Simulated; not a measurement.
# V_Cl-Be_Ac (0) in a 48-atom cell of AcCl3 (P6_3/m), part 2 of 2

One charge state (0) of a complex in AcCl3 (P6_3/m), run in a cell of 48 host atoms with 1 site emptied and Be put on another atom's site.

Plane-wave PAW DFT, PBEsol; relaxation and single points of a defect supercell.

So far: Starting point; Geometry, PBEsol.

**3. Levels and charges at this geometry**

Level of this step: plane-wave PAW DFT, PBEsol; single point of a neutral defect supercell on the structure relaxed with PBEsol.

This run also reports how far each state near the gap is spread.

q0.point/input.yaml reads:

```yaml
crystal:
  checkpoint: "../q0.relax.run"
  host: checkpoint
basis:
  ecutwfc: 420
  xc_grid: 2
hamiltonian:
  xc: pbesol
kpoints:
  mp_grid: { grid: [1, 1, 1], shift: [0.25, 0.25, 0.25] }
scf:
  occupations: { method: fermi_dirac, width: 0.01 }
  max_iter: 60
output:
  forces: true
  eigenvalues: true
  charged_corrections:
    epsilon: [3.43, 3.43, 3.72]
    static_epsilon: [7.27, 7.27, 9.66]
    defect_position: [0.46384, 0.412617, 0.625]
  eigenstates: { localisation: true }
  populations: true
  band_densities: [{ bands: [v1, v1] }, { bands: [c1, c1] }]
  write_density: true
  write_potential: true
  volumetric_format: npy
  elf: true
checkpoint:
  read: "../q0.relax.run"
  write: "../q0.point.run"
  compress: false
  write_wavefunctions: false
  write_every: 100000
```

Command:

```console
> dft run input.yaml --threads 4 --pin off --max-ram 7536MiB --backend cpu --events-out ev --progress --plain --runs-dir out
```

Numbers of over 12 decimals in the logs are rounded to 6 here.

What it wrote:

```text
[...]
crystal.checkpoint: the structure is that of <dir>, a `relax` run, at its step 17: its result, under pbesol at a charge of 0 e; 47 atoms read, 0 with a starting moment; crystal.structure_sha256 for this input is
Ac: projections on atomic orbitals take those of the free atom [Xe 4f14] 5d10 5f0 6s2 6p6 6d1 7s2, of charge +0.00 (hamiltonian.pseudopotentials.projection_atoms); [...]
[...]
Crystal: 47 atoms, lattice volume = 1350.985 Å³
Basis set: ecut = 420 eV, 26359 PW (Γ), exchange–correlation on 200×200×144 points (8 copies of the dense FFT grid, shifted against one another)
Bands: 287, of which v1, the nominal top of the filled ones, is band 239 counted from 1 (238 counted from 0)
Symmetry: 1 space group operations
[...]
k-points: 1
[...]
iter 1 solved again at ethr=3.38e-12 eV; its pass at ethr=3.10e-3 eV (dr2=1.61e-8 eV) is discarded
[...]
SCF iter   2: F=-211772.929152 eV  HF=-211772.929152 eV  |F-HF|=2.55e-7  |Δ(HF+E_count)|=   2.44e-6  Δρ=5.74e-7  dr2=5.16e-9  ethr=3.38e-12  ⟨swp⟩=8.0  Hψ=1794  notcnv=0
SCF 1 converged in 2 iterations: F = -211772.929152 eV  dr2 = 5.16e-9
[...]
WARN: The output density's exchange-correlation potential varies sharply where the density is thin. Do not read a vacuum level from v_tot or v_xc, or from such a field of the output density. [...]
SCF converged after 2 iterations
Free energy (F): -211772.929152 eV
[...]
Internal energy: -211772.929152 eV  (E = F + TS)
E sigma→0 (E₀):  -211772.929152 eV
Fermi energy:    6.873838 eV
[...]
--- Forces (eV/Å), atoms counted from 1 ---
  atom   1  Ac     0.00017876    -0.00044826     0.00007085
  atom   2  Ac     0.00064066    -0.00161249    -0.00026670
  atom   3  Ac    -0.00041312     0.00223069     0.00149321
  [... 4 atoms left out ...]
  atom   8  Cl    -0.00035513    -0.00178523     0.00120350
  [... 11 atoms left out ...]
  atom  20  Cl     0.00057225    -0.00016385    -0.00128421
  [... 6 atoms left out ...]
  atom  27  Ac     0.00003405     0.00181304    -0.00223188
  [... 1 atom left out ...]
  atom  29  Be    -0.00076012     0.00281193    -0.00141032
  [... 2 atoms left out ...]
  atom  32  Cl    -0.00227152     0.00127120     0.00057838
  [... 1 atom left out ...]
  atom  34  Cl    -0.00076117    -0.00003370     0.00034901
  [... 2 atoms left out ...]
  atom  37  Cl     0.00054653    -0.00074280     0.00023322
  atom  38  Cl     0.00005734    -0.00071468     0.00018384
  [... 5 atoms left out ...]
  atom  44  Cl    -0.00054193    -0.00063404     0.00015894
  [... 3 atoms left out ...]
  max |Σ_I F_I| component: 5.39e-5 eV/Å
--- Band table (eV) ---
[...]
--- Löwdin populations: 47 sites ---
  site symbol       q [e]
     0     Ac     20.6071
     1     Ac     20.6540
     2     Ac     20.5627
  [... 4 atoms left out ...]
     7     Cl      7.3403
  [... 11 atoms left out ...]
    19     Cl      7.2073
  [... 6 atoms left out ...]
    26     Ac     20.5724
  [... 1 atom left out ...]
    28     Be      0.4805
  [... 2 atoms left out ...]
    31     Cl      7.1796
  [... 1 atom left out ...]
    33     Cl      7.1635
  [... 2 atoms left out ...]
    36     Cl      7.3434
    37     Cl      7.1079
  [... 5 atoms left out ...]
    43     Cl      7.1402
  [... 3 atoms left out ...]
  spilling = 0.002286 (of n_electrons = 478.000000)
--- Band densities, each state counted as filled ---
  window                                       electrons  max residual (eV)  cut levels
  bands: [v1, v1]                               2.000000             1.4e-9           0
  bands: [c1, c1]                               2.000000             1.7e-4           0
```

Elapsed: 19 s, on 4 threads of Arm Neoverse V2, shared host; peak memory 3.2 GiB.

From eigenstates.tsv, first k-point; energies on the run's zero. The participation number counts the atoms that a state is spread over, of 47; bands count from 0.

| spin | band | energy (eV) | occupation | participation | largest share on | share |
| --- | --- | --- | --- | --- | --- | --- |
| both | 233 | 4.219 | 2.00 | 3.2 | Cl20 | 0.55 |
| both | 234 | 4.265 | 2.00 | 9.5 | Cl44 | 0.23 |
| both | 235 | 4.316 | 2.00 | 11.9 | Cl40 | 0.17 |
| both | 236 | 4.368 | 2.00 | 8.5 | Cl32 | 0.22 |
| both | 237 | 4.436 | 2.00 | 8.9 | Cl32 | 0.19 |
| both | 238 | 4.599 | 2.00 | 3.5 | Cl34 | 0.40 |
| both | 239 | 9.149 | 0.00 | 14.3 | Ac3 | 0.15 |
| both | 240 | 9.271 | 0.00 | 14.2 | Be29 | 0.19 |
| both | 241 | 9.559 | 0.00 | 25.8 | Ac2 | 0.09 |
| both | 242 | 9.642 | 0.00 | 24.9 | Ac4 | 0.09 |
| both | 243 | 9.747 | 0.00 | 30.6 | Ac1 | 0.06 |

Under PBEsol at one point at (¼, ¼, ¼), the highest filled state is spread over 3 of 47 atoms, and the lowest empty one, 4.55 eV above it, is spread over 14 of 47 atoms.

Löwdin populations of the atoms near the centre, and their excess over far atoms of the same element, which can also hold differences between inequivalent host sites (the log counts sites from 0):

| atom | distance from the centre (Å) | electrons | excess |
| --- | --- | --- | --- |
| Cl44 | 2.74 | 7.140 | 0.033 |
| Cl8 | 2.77 | 7.340 | 0.233 |
| Cl20 | 2.80 | 7.207 | 0.100 |
| Be29 | 2.92 | 0.481 | - |
| Cl32 | 3.00 | 7.180 | 0.072 |
| Cl38 | 3.80 | 7.108 | 0.000 |
| Ac3 | 3.90 | 20.563 | -0.039 |
| Ac27 | 3.94 | 20.572 | -0.029 |

Smooth density of the highest filled band in the ab plane at fractional z = 0.625, through the centre, with atoms of Ac and Cl within 0.45 Å of it.

Ten steps, logarithmic in the rise over the least value, from '0' (0.00 Å⁻³) to '9' (0.39 Å⁻³), each cell a mean:
```
0000000000000000000000000000000000000
0000000000000000000000000000000000000
0000000000000000000000000000000000000
0000000000000000000000000000000000000
0000000000000000000000000000000000000
0000000000000000000000000000000000000
0000000000000000000100000000000000000
0000000000000000000100000000000000000
0000000000000000000000000000000000000
0000001111000000000000000000000000000
0000134543100000000000000000000000000
0002478862000000000000000000000000000
0025899743210000000000000000000110121
0136778985310000000000000000012331442
0112599963100000000000000000023432430
0014676531000000000000000000122201100
0013332100000000000000000000000000000
0000000000000000000000000000000000000
0000000000000000000000000000000000122
0000000000000000000000000000000000121
0000000000000000000000000000000012100
0000000000000000000000000000000122100
0000000000000000000000000000000010000
0000000000000000000000000000000000000
```
Columns run along a (13.2 Å), rows up along b (13.2 Å). Atoms in or near the plane, at fractional coordinates: Ac at (0.00, 0.67), Ac at (0.67, 0.00), Cl at (0.17, 0.44), Cl at (0.50, 0.10), Cl at (0.83, 0.76), Cl at (0.22, 0.07), Cl at (0.57, 0.74), Cl at (0.89, 0.41), Cl at (0.26, 0.83), Cl at (0.93, 0.16).

Smooth density of the lowest empty band in the ab plane at fractional z = 0.625, through the centre, with atoms of Ac and Cl within 0.45 Å of it.

Values in units of 1e-2 Å⁻³, 13 rows by 16 columns, each cell a mean:
```
0.1 0.1 0.3 0.4 0.2 0.1 0.0 0.0 0.2 0.3 0.1 0.1 0.1 0.0 0.0 0.1
0.2 0.2 0.1 0.1 0.1 0.0 0.0 0.2 0.6 0.9 0.2 0.0 0.0 0.1 0.5 0.4
0.4 0.1 0.0 0.1 0.3 0.1 0.0 0.2 1.0 1.1 0.1 0.0 0.0 1.0 1.5 0.5
0.2 0.1 0.0 0.1 0.1 0.0 0.0 0.1 0.4 0.3 0.4 0.5 0.2 0.7 0.1 0.2
0.2 0.2 0.1 0.0 0.0 0.0 0.0 0.0 0.2 1.5 3.3 1.9 0.2 0.1 0.0 0.2
0.2 0.1 0.0 0.0 0.0 0.0 0.0 0.1 1.0 2.9 3.1 1.4 0.3 0.0 0.0 0.0
0.0 0.0 0.0 0.0 0.0 0.0 0.0 0.2 0.8 1.3 0.9 0.4 0.1 0.0 0.0 0.0
0.0 0.0 0.0 0.0 0.1 0.1 0.0 0.1 0.2 0.3 0.2 0.1 0.0 0.0 0.0 0.0
0.0 0.0 0.0 0.1 0.4 0.5 0.2 0.0 0.1 0.1 0.0 0.0 0.0 0.0 0.0 0.0
0.0 0.0 0.1 0.6 1.4 1.1 0.2 0.0 0.0 0.0 0.0 0.0 0.0 0.0 0.0 0.0
0.0 0.1 0.2 0.7 1.0 0.4 0.1 0.0 0.0 0.0 0.0 0.1 0.1 0.0 0.1 0.0
0.0 0.0 0.1 0.2 0.1 0.0 0.0 0.0 0.0 0.1 0.2 0.4 0.2 0.0 0.1 0.0
0.0 0.0 0.2 0.7 0.3 0.2 0.0 0.1 0.0 0.1 0.2 0.3 0.1 0.0 0.0 0.0
```
Columns run along a (13.2 Å), rows up along b (13.2 Å). Atoms in or near the plane, at fractional coordinates: Ac at (0.00, 0.67), Ac at (0.67, 0.00), Cl at (0.17, 0.44), Cl at (0.50, 0.10), Cl at (0.83, 0.76), Cl at (0.22, 0.07), Cl at (0.57, 0.74), Cl at (0.89, 0.41), Cl at (0.26, 0.83), Cl at (0.93, 0.16).

Electrostatic potential energy in the ab plane at fractional z = 0.625, through the centre, with atoms of Ac and Cl within 0.45 Å of it. With pseudopotentials it is smooth inside the atoms' cores, unlike the true potential.

Values in eV, 13 rows by 16 columns, each cell a mean:
```
 12  11   9   9   9   9  10  10   5 -22 -36 -19   6  11  12  12
 11  10  10   1 -24  -3  11  10   7   1   2   8  10  10  10  11
  4   3   6 -24 -29   6  12  11   3 -17   0  10   1 -28  -9   8
-36 -16   6   6  10  12  12   9 -27 -34   4   8 -18 -29   0 -16
-30  -6   9  12  12  12  12  10   2   6   9   9   7   7  -8 -38
 -1   9  11  11  12  12  12  12  11   9   9  10  10   7  -3 -14
 10  10  -9 -15   9  12  12  12  11  10  10  11  11   9  -2   2
 10  -2 -39 -12  11  12  12  12  11  11  11  12  11 -12 -43  -6
  9   7   6  11  11  11  11  12  12  12  12  12  10  -6  -6   8
  9  11  12  11   9   9  11  12  12  12  12  12  11  11   9   5
  6  12  11   8   6   9  11   9  -1   6  10   9   9   8 -23 -34
 11  12   4 -28 -17   9   9 -22 -41   0   1  -9   0   2 -23  -4
 12  11 -10 -29   1   9   7 -11  -3  -6 -29 -40  -6   8  10  12
```
Columns run along a (13.2 Å; values clipped at the 3rd and 97th percentile), rows up along b (13.2 Å). Atoms in or near the plane, at fractional coordinates: Ac at (0.00, 0.67), Ac at (0.67, 0.00), Cl at (0.17, 0.44), Cl at (0.50, 0.10), Cl at (0.83, 0.76), Cl at (0.22, 0.07), Cl at (0.57, 0.74), Cl at (0.89, 0.41), Cl at (0.26, 0.83), Cl at (0.93, 0.16).

**4. A variation**

The first relaxation is repeated from undisplaced atoms, with a change in its input.

q0.try0/input.yaml reads:

```yaml
crystal:
  lattice:
    - [11.40546705, 6.58494953, 0.0]
    - [-11.4054671, 6.58494944, 0.0]
    - [0.0, 0.0, 4.49702315]
  atoms:
    - { symbol: Ac, position: [0.0, 0.33333333, 0.75] }
    - { symbol: Ac, position: [0.33333333, 0.0, 0.75] }
    - { symbol: Ac, position: [0.66666667, 0.66666667, 0.75] }
    - { symbol: Ac, position: [0.0, 0.66666667, 0.25] }
    - { symbol: Ac, position: [0.33333333, 0.33333333, 0.25] }
    - { symbol: Ac, position: [0.66666667, 0.0, 0.25] }
    - { symbol: Cl, position: [0.10244526, 0.59434648, 0.75] }
    - { symbol: Cl, position: [0.43577859, 0.26101315, 0.75] }
    - { symbol: Cl, position: [0.76911192, 0.92767981, 0.75] }
    - { symbol: Cl, position: [0.17476544, 0.43577859, 0.25] }
    - { symbol: Cl, position: [0.50809878, 0.10244526, 0.25] }
    - { symbol: Cl, position: [0.84143211, 0.76911192, 0.25] }
    - { symbol: Cl, position: [0.23088808, 0.07232019, 0.25] }
    - { symbol: Cl, position: [0.56422141, 0.73898685, 0.25] }
    - { symbol: Cl, position: [0.89755474, 0.40565352, 0.25] }
    - { symbol: Cl, position: [0.15856789, 0.23088808, 0.75] }
    - { symbol: Cl, position: [0.49190122, 0.89755474, 0.75] }
    - { symbol: Cl, position: [0.82523456, 0.56422141, 0.75] }
    - { symbol: Cl, position: [0.07232019, 0.84143211, 0.75] }
    - { symbol: Cl, position: [0.40565352, 0.50809878, 0.75] }
    - { symbol: Cl, position: [0.73898685, 0.17476544, 0.75] }
    - { symbol: Cl, position: [0.26101315, 0.82523456, 0.25] }
    - { symbol: Cl, position: [0.59434648, 0.49190122, 0.25] }
    - { symbol: Cl, position: [0.92767981, 0.15856789, 0.25] }
  supercell: [1, 1, 2]
  defects: [{ vacancy: 46 }, { substitution: { at: 28, symbol: Be } }]
basis:
  ecutwfc: 420
  xc_grid: 2
hamiltonian:
  xc: pbesol
kpoints:
  mp_grid: { grid: [1, 1, 1], shift: [0.25, 0.25, 0.25] }
scf:
  occupations: { method: fermi_dirac, width: 0.01 }
  max_iter: 60
output:
  forces: true
  charged_corrections:
    epsilon: [3.43, 3.43, 3.72]
    static_epsilon: [7.27, 7.27, 9.66]
    defect_position: [0.46384, 0.412617, 0.625]
relax:
  f_tol: 0.02
  max_steps: 40
  escape_saddle: false
```

What it wrote:

```text
[...]
Crystal: 47 atoms, lattice volume = 1350.985 Å³
Basis set: ecut = 420 eV, 26359 PW (Γ), exchange–correlation on 200×200×144 points (8 copies of the dense FFT grid, shifted against one another)
Bands: 287, of which v1, the nominal top of the filled ones, is band 239 counted from 1 (238 counted from 0)
Symmetry: 1 space group operations
k-points: 1
[...]
SCF iter   1: F=—  HF=-211827.924103 eV  |F-HF|=—  |Δ(HF+E_count)|=         —  Δρ=7.78e-2  dr2=2.57e2  ethr=3.10e-3  ⟨swp⟩=14.0  Hψ=1921  notcnv=0  defer=13
[...]
SCF iter  10: F=-211768.950649 eV  HF=-211768.950631 eV  |F-HF|=1.75e-5  |Δ(HF+E_count)|=   8.08e-5  Δρ=4.52e-6  dr2=3.63e-7  ethr=7.50e-10  ⟨swp⟩=2.0  Hψ=894  notcnv=0
SCF 1 converged in 10 iterations: F = -211768.950649 eV  dr2 = 3.63e-7
[...]
relax step   1: F+E_penalty+E_count = -211768.95064882 eV  Δ(F+E_penalty+E_count) = +0.000e0 eV  max|allowed force component| = 1.273e0 eV/Å  Δτ_max = 0.0000 Å  (10 SCF iters, dr2 threshold 1.00e-5 eV, accepted)
[...]
relax step   2: F+E_penalty+E_count = -211769.78908066 eV  Δ(F+E_penalty+E_count) = -8.384e-1 eV  max|allowed force component| = 1.004e0 eV/Å  Δτ_max = 0.1950 Å  (8 SCF iters, dr2 threshold 1.00e-4 eV, accepted)
[...]
relax step   5: F+E_penalty+E_count = -211771.25187949 eV  Δ(F+E_penalty+E_count) = -4.751e-1 eV  max|allowed force component| = 1.512e0 eV/Å  Δτ_max = 0.1951 Å  (7 SCF iters, dr2 threshold 1.00e-4 eV, accepted)
[...]
relax step  10: F+E_penalty+E_count = -211772.77340947 eV  Δ(F+E_penalty+E_count) = -1.756e-1 eV  max|allowed force component| = 3.978e-1 eV/Å  Δτ_max = 0.1951 Å  (7 SCF iters, dr2 threshold 1.00e-4 eV, accepted)
[...]
relax step  14: F+E_penalty+E_count = -211772.88655365 eV  Δ(F+E_penalty+E_count) = -3.621e-4 eV  max|allowed force component| = 9.076e-3 eV/Å  Δτ_max = 0.0057 Å  (5 SCF iters, accepted)
NSCF: frozen V_eff on 1 k-points
[...]
SCF converged after 5 iterations
Free energy (F): -211772.886554 eV
[...]
Internal energy: -211772.886554 eV  (E = F + TS)
E sigma→0 (E₀):  -211772.886554 eV
Fermi energy:    6.867767 eV
[...]
--- Forces (eV/Å), atoms counted from 1 ---
  atom   1  Ac     0.00091706     0.00441674     0.00291914
  atom   2  Ac     0.00155007     0.00018051    -0.00555588
  atom   3  Ac     0.00198226    -0.00258150     0.00112848
  [... 4 atoms left out ...]
  atom   8  Cl     0.00146267     0.00116502    -0.00429460
  [... 11 atoms left out ...]
  atom  20  Cl    -0.00000472     0.00073889    -0.00156260
  [... 6 atoms left out ...]
  atom  27  Ac     0.00193107    -0.00258652    -0.00115184
  [... 1 atom left out ...]
  atom  29  Be    -0.00866842    -0.00213913     0.00007613
  [... 2 atoms left out ...]
  atom  32  Cl     0.00152838     0.00109270     0.00426775
  [... 1 atom left out ...]
  atom  34  Cl     0.00173178    -0.00312412     0.00004294
  [... 2 atoms left out ...]
  atom  37  Cl    -0.00346465     0.00178928    -0.00003593
  atom  38  Cl    -0.00011248     0.00083708     0.00003499
  [... 5 atoms left out ...]
  atom  44  Cl     0.00006504     0.00077864     0.00147003
  [... 3 atoms left out ...]
  max |Σ_I F_I| component: 2.79e-4 eV/Å
--- Band table (eV) ---
[...]
--- Relaxed structure (14 steps of the walk, 14 accepted, 0 SCFs on fresh bases) ---
  F+E_penalty+E_count = -211772.88655365 eV   max|allowed force component| = 9.076e-3 eV/Å
  atoms:
    - { symbol: Ac, position: [0.002308, 0.340089, 0.380084] }
    - { symbol: Ac, position: [0.337807, 0.005116, 0.369679] }
    - { symbol: Ac, position: [0.670546, 0.676167, 0.365542] }
    [... 4 atoms left out ...]
    - { symbol: Cl, position: [0.442585, 0.255870, 0.369165] }
    [... 11 atoms left out ...]
    - { symbol: Cl, position: [0.427310, 0.509510, 0.370685] }
    [... 6 atoms left out ...]
    - { symbol: Ac, position: [0.670651, 0.676239, 0.884479] }
    [... 1 atom left out ...]
    - { symbol: Be, position: [0.183902, 0.192968, 0.625042] }
    [... 2 atoms left out ...]
    - { symbol: Cl, position: [0.442298, 0.255701, 0.880715] }
    [... 1 atom left out ...]
    - { symbol: Cl, position: [0.162787, 0.448869, 0.625026] }
    [... 2 atoms left out ...]
    - { symbol: Cl, position: [0.218966, 0.065251, 0.625048] }
    - { symbol: Cl, position: [0.567933, 0.736535, 0.624962] }
    [... 5 atoms left out ...]
    - { symbol: Cl, position: [0.427457, 0.509423, 0.879250] }
    [... 3 atoms left out ...]
```

Wall time 4.2 min (4 threads); peak memory 3.2 GiB.

The change under test: symmetric start. Keys that steer the run, such as step limits, occupations and the start, can differ too, as the input shows.

Step by step:

| step | energy less that of the first step (eV) | largest force component (eV/Å) |
| --- | --- | --- |
| 1 | 0.0000 | 1.2730 |
| 2 | -0.8384 | 1.0044 |
| 3 | -1.3665 | 1.1587 |
| 4 | -1.8261 | 1.4318 |
| 5 | -2.3012 | 1.5115 |
| 6 | -2.7605 | 1.3360 |
| 7 | -3.1357 | 1.0047 |
| 8 | -3.4353 | 0.7126 |
| 9 | -3.6472 | 0.4867 |
| 10 | -3.8228 | 0.3978 |
| 11 | -3.9240 | 0.1245 |
| 12 | -3.9321 | 0.0749 |
| 13 | -3.9355 | 0.0288 |
| 14 | -3.9359 | 0.0091 |

The atoms that moved most (Å):

| atom | dx | dy | dz | length |
| --- | --- | --- | --- | --- |
| Be29 | -0.103 | -1.908 | 0.000 | 1.911 |
| Cl16 | 0.027 | 0.049 | 0.439 | 0.443 |
| Cl40 | 0.027 | 0.048 | -0.438 | 0.442 |
| Ac5 | 0.240 | 0.242 | 0.000 | 0.341 |
| Cl34 | -0.286 | 0.007 | 0.000 | 0.286 |
| Cl10 | 0.262 | -0.105 | -0.001 | 0.282 |
| Cl44 | 0.234 | 0.152 | 0.038 | 0.281 |
| Cl20 | 0.231 | 0.152 | -0.039 | 0.279 |

With the change (symmetric start) the relaxation ends 0.043 eV above the first.

From the caveats of place-levels on the PBEsol run of this state at one point at (¼, ¼, ¼), each cut to its opening words:

- charge 0: its alignment with the host at atomic sites is doubtful: a part of the defect, Be at [0.2726, 0.2050, 0.4838], stands 2.92 Å off the defect's place or the [...]
- charge 0: its alignment with the host at atomic sites is doubtful: the mean over the far sites moves by +0.0610 eV from their farther parts to their nearer, more than [...]
- charge 0: the far atoms show a dipole or second moment of the defect's charge, for which the correction takes or leaves out 0.261 eV: further moments aren't read, and [...]

The relaxation ends 84 meV an atom lower, with a largest force component of 0.0091 eV/Å.

**5. Outcome**

* charge: 0
* total moment: none, the run has no spin polarisation
* energy gained in the first finished relaxation of this state as set up: 4.54 eV, from the randomly displaced start
* largest displacement from the ideal sites: 1.93 Å
* atoms nearest to the centre: Cl 2.74, Cl 2.77, Cl 2.80, Be 2.92, Cl 3.00, Cl 3.80 Å
* highest filled state at the first k-point: spread over 3 of 47 atoms
* lowest empty state at the first k-point: 4.55 eV above it, spread over 14 of 47 atoms

In words: At charge 0 the cell relaxes by 4.54 eV from its start (a figure that depends in part on that start) in its first finished relaxation; after the last one (PBEsol) atoms stand up to 1.93 Å from the ideal sites; at the first k-point the highest filled state is spread over 3 of 47 atoms and the lowest empty one lies 4.55 eV above it. place-levels (PBEsol) holds charge 0 at 0 μB (lowest) and 2 μB (4.36 eV over the lowest), and puts (+1/0) at 0.10 eV and (0/−1) at 4.81 eV above the valence top, with a gap of 4.94 eV. The energy fell by 4.537 eV from the randomly displaced start; against the sites as typed, Be29 ends farthest off, by 1.93 Å, once the mean shift is taken out. With the change (symmetric start) the relaxation ends 0.043 eV above the first. What this leaves open: one k-point off the zone centre stands for the whole zone; the images are only 9.0 Å apart; PBEsol makes the gap too small and tends to spread out bound carriers; spin–orbit coupling, which can matter with heavy atoms, is left out.

[Logs are printed without paths, hosts, clocks, repeated set-up lines and the standing remarks that a program may print on its own settings, such as how far it seeks lower states.]

[Hosts, paths, dates, database ids (printed as entryN), source tags and the programs' standing remarks are cut or masked in the printed files.]

[A defect's name tells the site on which it was built; relaxed atoms can leave that site.]

[For some hosts the program warned that the k-mesh of the response run may be too coarse for force constants and the static dielectric constant; such warnings are not shown here.]
